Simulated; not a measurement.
All by the program, PBE, independent particles, without spin-orbit coupling, without spin polarisation; meshes and broadenings differ.

Task: Order these by least direct gap, lowest first.
A. MgTe (F-43m), 33.8 Å³ an atom
B. TePb (Fm-3m), 33.7 Å³ an atom
C. CdF2 (Fm-3m), 13.0 Å³ an atom
D. CdTe (F-43m), 32.9 Å³ an atom

Result: B (0.73 eV), D (0.87 eV), A (2.42 eV), C (3.60 eV).

For reference: CdTe, least direct gap 0.87 eV, ε∞ = 9.00 along the first axis, strongest peak along the first axis at 4.53 eV; MgTe, least direct gap 2.42 eV, ε∞ = 6.05 along the first axis, strongest peak along the first axis at 4.63 eV; CdF2, least direct gap 3.60 eV, ε∞ = 2.95 along the first axis, strongest peak along the first axis at 10.30 eV; TePb, least direct gap 0.73 eV, ε∞ = 29.35 along the first axis, strongest peak along the first axis at 1.91 eV.

Measured cost of this study's runs, whether or not they are used above (PBE, cutoff 420 eV), on shared hosts:

| run | formula | atoms | k-mesh | dense mesh | hardware | wall time |
| --- | --- | --- | --- | --- | --- | --- |
| SCF and bands | CdTe | 2 | 7×7×7 | – | 4 threads of Arm Neoverse V2 | 1.7 s |
| SCF and optical response | CdTe | 2 | 7×7×7 | 6×6×6 | 4 threads of Arm Neoverse V2 | 6.2 s |
| SCF and bands | MgTe | 2 | 7×7×7 | – | 4 threads of AMD EPYC (Zen 3) | 4.5 s |
| SCF and optical response | MgTe | 2 | 7×7×7 | 6×6×6 | 4 threads of AMD EPYC (Zen 3) | 13 s |
| SCF and bands | CdF2 | 3 | 7×7×7 | – | 4 threads of Arm Neoverse V1 | 0.83 s |
| SCF and optical response | CdF2 | 3 | 7×7×7 | 10×10×10 | 4 threads of Arm Neoverse V1 | 5.7 s |
| SCF and bands | TePb | 2 | 6×6×6 | – | 4 threads of AMD EPYC 9R14 (Zen 4) | 0.78 s |
| SCF and optical response | TePb | 2 | 6×6×6 | 8×8×8 | 4 threads of AMD EPYC 9R14 (Zen 4) | 18 s |
